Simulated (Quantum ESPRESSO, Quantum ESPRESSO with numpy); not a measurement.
## BAs: gap against imposed strain, fitted and tested on a withheld row

System: BAs, 1 B and 1 As in the cell. From the study “BAs under uniaxial strain along [110]”.

Method: DFT PBE, scalar-relativistic, plane waves, PseudoDojo norm-conserving pseudopotentials, table sr-pbe-0.4.1-standard (Quantum ESPRESSO 7.5). Settings shared by all rows: cutoff 84 Ry, 8×8×8 k-mesh. Under compression the gap changes by -106 meV for each per cent of compression (line through 5 points, worst residual 2 meV). Under tension the gap changes by -111 meV for each per cent of tension (line through 5 points, worst residual 3 meV). The strain splits the valence top: the next level lies 81 meV below it at -1 % and 32 meV below it at +1 %. Without spin–orbit coupling, spacings that are not well above its splitting, and the hole masses, are not those of the real crystal. Semilocal functionals usually give gaps that are too small, and light masses that are too light along with them. Spin–orbit coupling is left out, which can shift and split bands of the heavier elements.

Strain along [110] imposed, the two axes across it free; first free axis [1-10], second [001].

Computed values, one withheld:

```tsv
imposed strain	gap (eV)
-0.02	1.0019
-0.015	1.0578
-0.01	?
-0.005	1.1638
0	1.2144
0.005	1.1635
0.01	1.1089
0.015	1.0520
0.02	0.9928
```

Q: Choose a law, fit it, and give the withheld gap (imposed strain = -0.01).

**Law.** Strain of this kind splits degenerate edges, and another branch bounds the gap on each side of zero, so two straight lines meet in a kink at x = 0, where x is the imposed strain. In symbols, E_g = c0 + c1 min(x, 0) + c2 max(x, 0), with gap in eV.

**Fit.** Least squares on 8 rows gives c0 = 1.21745, c1 = 10.7293 and c2 = -11.1067.

```tsv
imposed strain	computed	fit	computed − fit
-0.02	1.0019	1.00286	-0.00096
-0.015	1.0578	1.05651	0.00129
-0.005	1.1638	1.16380	0.00000
0	1.2144	1.21745	-0.00305
0.005	1.1635	1.16192	0.00158
0.01	1.1089	1.10638	0.00252
0.015	1.0520	1.05085	0.00115
0.02	0.9928	0.99532	-0.00252
```

The gap moves by -107 meV for each per cent of compression and by -111 meV for each per cent of tension.

**Prediction.** At imposed strain = -0.01 the law predicts 1.11016 eV. The computed value is 1.1122 eV, 0.00204 above the prediction (0.2 % of it). The row lies between fitted rows, so this is an interpolation. The miss is about equal to the rms residual of the fit, 0.00188.

Wall times in the study that this comes from, which may hold more runs than are used here (Quantum ESPRESSO's pw.x, PBE, BAs, 2 atoms, cutoff 84 Ry), all on 4 MPI ranks of Arm Neoverse V1, shared host:

| run | k-mesh | dense mesh | runs | wall time |
| --- | --- | --- | --- | --- |
| SCF | 6×6×6 | – | 1 | 2.7 s |
| cell relaxation | 8×8×8 | – | 1 | 21 s |
| SCF | 8×8×8 | – | 2 | 5.1 to 5.7 s each |
| relaxation of atoms | 8×8×8 | – | 19 | 13 to 34 s each |
| states at fixed density | 8×8×8 | 8×8×8 | 9 | 9.8 to 10 s each |
| bands at fixed density | – | – | 31 | 2.9 to 20 s each |

Each time is that of one step. Some steps read the files of earlier runs, which need not all be listed here.

[Launcher and loader lines and one remark on files are left out of these logs.]

[Logs are printed without paths, hosts, clocks, repeated set-up lines and the standing remarks that a program may print on its own settings, such as how far it seeks lower states.]

[Hosts, paths, dates, database ids (printed as entryN), source tags and the programs' standing remarks are cut or masked in the printed files.]
